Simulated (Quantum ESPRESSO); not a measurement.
# Carriers in KCl (Sylvite)

How do electrons and holes move in KCl (Sylvite)? Find the band edges, their curvature and the transport coefficients against doping.

Calculated with Quantum ESPRESSO 7.5; DFT PBEsol, scalar-relativistic, plane waves, PseudoDojo norm-conserving pseudopotentials.

### 1. The structure

It takes space group Fm-3m (No. 225, cubic). The conventional cell has a = 6.293 Å, b = 6.293 Å, c = 6.293 Å, α = 90.00°, β = 90.00°, γ = 90.00°. Nearest to K lie 6 Cl at 3.15 Å. Cl has 6 K at 3.15 Å nearest. Farther neighbours and most contacts between anions are not listed.

As a file:

```cif
data_structure
_symmetry_space_group_name_H-M 'Fm-3m'
_symmetry_Int_Tables_number 225
_cell_length_a 6.2929
_cell_length_b 6.2929
_cell_length_c 6.2929
_cell_angle_alpha 90.000
_cell_angle_beta 90.000
_cell_angle_gamma 90.000
_cell_volume 249.21
loop_
_atom_site_label
_atom_site_type_symbol
_atom_site_symmetry_multiplicity
_atom_site_Wyckoff_symbol
_atom_site_fract_x
_atom_site_fract_y
_atom_site_fract_z
_atom_site_occupancy
K1 K 4 a 0.00000 0.00000 0.00000 1
Cl1 Cl 4 b 0.50000 0.00000 0.00000 1
```

### 2. A first look on a coarse mesh

A cheap first run: it tells metal from semiconductor and sets the mesh and the occupations of what follows.

probe.in reads:

```
&control
   calculation = 'scf'
   prefix = 'x'
   outdir = './tmp'
   pseudo_dir = './pseudo'
   tprnfor = .true.
   tstress = .true.
   verbosity = 'high'
/
&system
   ibrav = 0
   nat = 2
   ntyp = 2
   ecutwfc = 74.0
   occupations = 'smearing'
   smearing = 'gaussian'
   degauss = 0.01
/
&electrons
   conv_thr = 1.0d-07
   mixing_beta = 0.7
   electron_maxstep = 100
/
ATOMIC_SPECIES
 K      39.0983  K.upf
 Cl     35.4500  Cl.upf
CELL_PARAMETERS angstrom
     0.000000000    3.146470000    3.146470000
     3.146470000    0.000000000    3.146470000
     3.146470000    3.146470000    0.000000000
ATOMIC_POSITIONS crystal
 K      0.000000000   0.000000000   0.000000000
 Cl     0.500000000   0.500000000   0.500000000
K_POINTS automatic
 6 6 6 0 0 0
```

On the command line:

```bash
$ OMP_NUM_THREADS=1 mpirun -n 4 pw.x -nk 4 -in probe.in > probe.out
```

The program printed:

```text
Program PWSCF v.7.5

     This program is part of the open-source Quantum ESPRESSO suite
     for quantum simulation of materials; please cite
         "P. Giannozzi et al., J. Phys.:Condens. Matter 21 395502 (2009);
         "P. Giannozzi et al., J. Phys.:Condens. Matter 29 465901 (2017);
         "P. Giannozzi et al., J. Chem. Phys. 152 154105 (2020);
     in publications or presentations arising from this work. More details at

     Message from routine setup:
     using ibrav=0 with symmetry is DISCOURAGED, use correct ibrav instead

     G-vector sticks info
     --------------------
     sticks:   dense  smooth     PW     G-vecs:    dense   smooth      PW
     Sum        1429    1429    421                36085    36085    5673

     Using Slab Decomposition

     bravais-lattice index     =            0
     lattice parameter (alat)  =       8.4089  a.u.
     unit-cell volume          =     420.4336 (a.u.)^3
     number of atoms/cell      =            2
     number of atomic types    =            2
     number of electrons       =        16.00
     number of Kohn-Sham states=           12
     kinetic-energy cutoff     =      74.0000  Ry
     charge density cutoff     =     296.0000  Ry
     scf convergence threshold =      1.0E-07
     mixing beta               =       0.7000
     number of iterations used =            8  plain     mixing
     Exchange-correlation= PBESOL
                           (   1   4  10   8   0   0   0)

     celldm(1)=   8.408867  celldm(2)=   0.000000  celldm(3)=   0.000000
     celldm(4)=   0.000000  celldm(5)=   0.000000  celldm(6)=   0.000000

     crystal axes: (cart. coord. in units of alat)
               a(1) = (   0.000000   0.707107   0.707107 )
               a(2) = (   0.707107   0.000000   0.707107 )
               a(3) = (   0.707107   0.707107   0.000000 )

     reciprocal axes: (cart. coord. in units 2 pi/alat)
               b(1) = ( -0.707107  0.707107  0.707107 )
               b(2) = (  0.707107 -0.707107  0.707107 )
               b(3) = (  0.707107  0.707107 -0.707107 )

     PseudoPot. # 1 for K  read from file:
     ./pseudo/K.upf
     Pseudo is Norm-conserving + core correction, Zval =  9.0
     Using radial grid of 2250 points,  6 beta functions with:
                l(1) =   0
                l(2) =   0
                l(3) =   1
                l(4) =   1
                l(5) =   2
                l(6) =   2

     PseudoPot. # 2 for Cl read from file:
     ./pseudo/Cl.upf
     Pseudo is Norm-conserving + core correction, Zval =  7.0
     Using radial grid of 1028 points,  6 beta functions with:
                l(1) =   0
                l(2) =   0
                l(3) =   1
                l(4) =   1
                l(5) =   2
                l(6) =   2

     atomic species   valence    mass     pseudopotential
     K                 9.00    39.09830     K ( 1.00)
     Cl                7.00    35.45000     Cl( 1.00)

     48 Sym. Ops., with inversion, found

                                    s                        frac. trans.

      isym =  1     identity

 cryst.   s( 1) = (     1          0          0      )
                  (     0          1          0      )
                  (     0          0          1      )

 cart.    s( 1) = (  1.0000000 -0.0000000  0.0000000 )
                  ( -0.0000000  1.0000000  0.0000000 )
                  ( -0.0000000  0.0000000  1.0000000 )

      isym =  2     180 deg rotation - cart. axis [0,0,1]

 cryst.   s( 2) = (     0          1         -1      )
                  (     1          0         -1      )
                  (     0          0         -1      )

 cart.    s( 2) = ( -1.0000000  0.0000000  0.0000000 )
                  (  0.0000000 -1.0000000  0.0000000 )
                  (  0.0000000 -0.0000000  1.0000000 )

      isym =  3     180 deg rotation - cart. axis [0,1,0]

 cryst.   s( 3) = (     0         -1          1      )
                  (     0         -1          0      )
                  (     1         -1          0      )

 cart.    s( 3) = ( -1.0000000 -0.0000000 -0.0000000 )
                  (  0.0000000  1.0000000 -0.0000000 )
                  (  0.0000000  0.0000000 -1.0000000 )

      isym =  4     180 deg rotation - cart. axis [1,0,0]

 cryst.   s( 4) = (    -1          0          0      )
                  (    -1          0          1      )
                  (    -1          1          0      )

 cart.    s( 4) = (  1.0000000  0.0000000 -0.0000000 )
                  ( -0.0000000 -1.0000000 -0.0000000 )
                  ( -0.0000000 -0.0000000 -1.0000000 )

      isym =  5     180 deg rotation - cart. axis [1,1,0]

 cryst.   s( 5) = (    -1          0          1      )
[...]
cart.    s( 5) = ( -0.0000000  1.0000000 -0.0000000 )
[...]
isym =  6     180 deg rotation - cart. axis [1,-1,0]

 cryst.   s( 6) = (     0         -1          0      )
[...]
cart.    s( 6) = (  0.0000000 -1.0000000 -0.0000000 )
[...]
isym =  7      90 deg rotation - cart. axis [0,0,-1]

 cryst.   s( 7) = (     0          1          0      )
[...]
cart.    s( 7) = (  0.0000000  1.0000000  0.0000000 )
[...]
isym =  8      90 deg rotation - cart. axis [0,0,1]

 cryst.   s( 8) = (     1          0         -1      )
[...]
cart.    s( 8) = ( -0.0000000 -1.0000000  0.0000000 )
[...]
isym =  9     180 deg rotation - cart. axis [1,0,1]

 cryst.   s( 9) = (    -1          1          0      )
[...]
cart.    s( 9) = (  0.0000000  0.0000000  1.0000000 )
[...]
isym = 10     180 deg rotation - cart. axis [-1,0,1]

 cryst.   s(10) = (     0          0         -1      )
[...]
cart.    s(10) = ( -0.0000000  0.0000000 -1.0000000 )
[...]
isym = 11      90 deg rotation - cart. axis [0,1,0]

 cryst.   s(11) = (     0          0          1      )
[...]
cart.    s(11) = ( -0.0000000 -0.0000000  1.0000000 )
[...]
isym = 12      90 deg rotation - cart. axis [0,-1,0]

 cryst.   s(12) = (     1         -1          0      )
[...]
cart.    s(12) = (  0.0000000 -0.0000000 -1.0000000 )
[...]
isym = 13     180 deg rotation - cart. axis [0,1,1]

 cryst.   s(13) = (     1          0          0      )
[...]
cart.    s(13) = ( -1.0000000  0.0000000 -0.0000000 )
[...]
8.2545   9.3265  11.2926  12.0529

     occupation numbers
     1.0000   1.0000   1.0000   1.0000   1.0000   1.0000   1.0000   1.0000
     0.0000   0.0000   0.0000   0.0000

          k = 0.2357 0.0000-0.0000 (  4516 PWs)   bands (ev):

   -26.2024 -11.2971  -9.7473  -9.7473  -9.6608   0.4141   0.7661   0.7661
     6.6439   8.4466   9.8191   9.8191

     occupation numbers
     1.0000   1.0000   1.0000   1.0000   1.0000   1.0000   1.0000   1.0000
     0.0000   0.0000   0.0000   0.0000

          k = 0.3536 0.1179-0.1179 (  4549 PWs)   bands (ev):

   -26.1978 -11.3339  -9.7570  -9.7547  -9.6184   0.1128   0.6045   0.6535
     7.6320   8.2832  10.5474  10.7697

     occupation numbers
     1.0000   1.0000   1.0000   1.0000   1.0000   1.0000   1.0000   1.0000
     0.0000   0.0000   0.0000   0.0000

          k =-0.2357-0.4714 0.4714 (  4514 PWs)   bands (ev):

   -26.1942 -11.3727  -9.7705  -9.7547  -9.5676  -0.0865   0.4530   0.5302
     8.3329   9.0479  11.0249  11.2953

     occupation numbers
     1.0000   1.0000   1.0000   1.0000   1.0000   1.0000   1.0000   1.0000
     0.0000   0.0000   0.0000   0.0000

          k =-0.1179-0.3536 0.3536 (  4518 PWs)   bands (ev):

   -26.1951 -11.3771  -9.7807  -9.7429  -9.5545  -0.0640   0.5048   0.5143
     8.2837   8.9909  10.6801  10.8067

     occupation numbers
     1.0000   1.0000   1.0000   1.0000   1.0000   1.0000   1.0000   1.0000
     0.0000   0.0000   0.0000   0.0000

          k = 0.0000-0.2357 0.2357 (  4535 PWs)   bands (ev):

[...]
occupation numbers
[...]
k = 0.4714 0.0000-0.0000 (  4528 PWs)   bands (ev):

[...]
occupation numbers
[...]
k =-0.1179-0.5893 0.5893 (  4508 PWs)   bands (ev):

[...]
occupation numbers
[...]
k =-0.0000-0.4714 0.4714 (  4504 PWs)   bands (ev):

[...]
occupation numbers
[...]
k =-0.7071 0.0000 0.0000 (  4488 PWs)   bands (ev):

   -26.1918 -11.1505  -9.8807  -9.7908  -9.7908   0.1644   0.6097   0.6097
     7.2355   9.0568  10.7374  11.3596

     occupation numbers
     1.0000   1.0000   1.0000   1.0000   1.0000   1.0000   1.0000   1.0000
     0.0000   0.0000   0.0000   0.0000

          k =-0.2357-0.4714 0.7071 (  4520 PWs)   bands (ev):

   -26.1943 -11.3112  -9.7966  -9.7694  -9.6277   0.0631   0.5144   0.5287
     8.2270   8.5223  10.6317  11.4067

     occupation numbers
     1.0000   1.0000   1.0000   1.0000   1.0000   1.0000   1.0000   1.0000
     0.0000   0.0000   0.0000   0.0000

          k =-0.1179-0.3536 0.5893 (  4524 PWs)   bands (ev):

   -26.1925 -11.2980  -9.8127  -9.7939  -9.6210   0.1065   0.3882   0.4744
     8.6481   8.9018  10.4581  10.7532

     occupation numbers
     1.0000   1.0000   1.0000   1.0000   1.0000   1.0000   1.0000   1.0000
     0.0000   0.0000   0.0000   0.0000

          k =-0.7071 0.2357 0.0000 (  4496 PWs)   bands (ev):

   -26.1917 -11.2231  -9.8582  -9.8132  -9.6803   0.2516   0.4041   0.4705
     7.9615   9.6253   9.7909  10.9037

     occupation numbers
     1.0000   1.0000   1.0000   1.0000   1.0000   1.0000   1.0000   1.0000
     0.0000   0.0000   0.0000   0.0000

     the Fermi energy is     3.1684 ev

!    total energy              =     -92.99774543 Ry
     estimated scf accuracy    <          1.7E-10 Ry
     smearing contrib. (-TS)   =      -0.00000000 Ry
     internal energy E=F+TS    =     -92.99774543 Ry

     The total energy is F=E-TS. E is the sum of the following terms:
     one-electron contribution =     -29.50078436 Ry
     hartree contribution      =      19.79286940 Ry
     xc contribution           =     -21.62295042 Ry
     ewald contribution        =     -61.66688004 Ry

     convergence has been achieved in   7 iterations

     Forces acting on atoms (cartesian axes, Ry/au):

     atom    1 type  1   force =    -0.00000000   -0.00000000    0.00000000
     atom    2 type  2   force =    -0.00000000   -0.00000000    0.00000000
     The non-local contrib.  to forces
     atom    1 type  1   force =     0.00000000    0.00000000   -0.00000000
     atom    2 type  2   force =    -0.00000000    0.00000000    0.00000000
     The ionic contribution  to forces
     atom    1 type  1   force =     0.00000000    0.00000000    0.00000000
     atom    2 type  2   force =     0.00000000   -0.00000000    0.00000000
     The local contribution  to forces
     atom    1 type  1   force =     0.00000000   -0.00000000   -0.00000000
     atom    2 type  2   force =    -0.00000000   -0.00000000   -0.00000000
     The core correction contribution to forces
     atom    1 type  1   force =    -0.00000000   -0.00000000    0.00000000
     atom    2 type  2   force =    -0.00000000    0.00000000   -0.00000000
     The Hubbard contrib.    to forces
     atom    1 type  1   force =     0.00000000    0.00000000    0.00000000
     atom    2 type  2   force =     0.00000000    0.00000000    0.00000000
     The SCF correction term to forces
     atom    1 type  1   force =    -0.00000000    0.00000000    0.00000000
     atom    2 type  2   force =    -0.00000000    0.00000000    0.00000000

     Total force =     0.000000     Total SCF correction =     0.000000

     Computing stress (Cartesian axis) and pressure

          total   stress  (Ry/bohr**3)                   (kbar)     P=       -4.24
  -0.00002885   0.00000000   0.00000000           -4.24        0.00        0.00
   0.00000000  -0.00002885   0.00000000            0.00       -4.24        0.00
   0.00000000   0.00000000  -0.00002885            0.00        0.00       -4.24

     kinetic stress (kbar)   7401.80      0.00      0.00
                                0.00   7401.80     -0.00
                                0.00     -0.00   7401.80

     local   stress (kbar)  -6429.78     -0.00      0.00
                               -0.00  -6429.78     -0.00
                                0.00     -0.00  -6429.78

     nonloc. stress (kbar)   5917.69      0.00      0.00
                                0.00   5917.69      0.00
                                0.00      0.00   5917.69

     hartree stress (kbar)   2308.44      0.00      0.00
                                0.00   2308.44      0.00
                                0.00      0.00   2308.44

     exc-cor stress (kbar)    625.41     -0.00      0.00
                               -0.00    625.41      0.00
                                0.00      0.00    625.41

     corecor stress (kbar)  -2635.62     -0.00     -0.00
                               -0.00  -2635.62      0.00
                               -0.00      0.00  -2635.62

     ewald   stress (kbar)  -7192.19      0.00      0.00
                                0.00  -7192.19      0.00
                                0.00      0.00  -7192.19

     hubbard stress (kbar)      0.00      0.00      0.00
                                0.00      0.00      0.00
                                0.00      0.00      0.00

     DFT-D   stress (kbar)      0.00      0.00      0.00
[...]
XDM     stress (kbar)      0.00      0.00      0.00
[...]
dft-nl  stress (kbar)      0.00      0.00      0.00
                                0.00      0.00      0.00
                                0.00      0.00      0.00

     TS-vdW  stress (kbar)      0.00      0.00      0.00
                                0.00      0.00      0.00
                                0.00      0.00      0.00

     MDB     stress (kbar)      0.00      0.00      0.00
                                0.00      0.00      0.00
                                0.00      0.00      0.00

     3D-RISM stress (kbar)      0.00      0.00      0.00
                                0.00      0.00      0.00
                                0.00      0.00      0.00

     Writing all to output data dir ./tmp/x.save/ :
     XML data file, charge density, pseudopotentials, collected wavefunctions

   JOB DONE.
```

The job ended after 5.5 s (4 MPI ranks of AMD EPYC 7R32 (Zen 2), shared host; peak memory 0.08 GiB; 19 s of CPU time).

This step gave:

* free energy: -1265.2988 eV
* energy per atom: -632.6494 eV
* volume per atom: 31.15 Å³
* pressure: -0.4240 GPa
* gap on the ground-state mesh: 5.027 eV

The cell starts near rest (-0.4 GPa), and the mesh shows a gap of 5.03 eV.

(Continued in part 2 of 3.)

[Launcher and loader lines and one remark on files are left out of these logs.]

[Logs are printed without paths, hosts, clocks, repeated set-up lines and the standing remarks that a program may print on its own settings, such as how far it seeks lower states.]

[Hosts, paths, dates, database ids (printed as entryN), source tags and the programs' standing remarks are cut or masked in the printed files.]
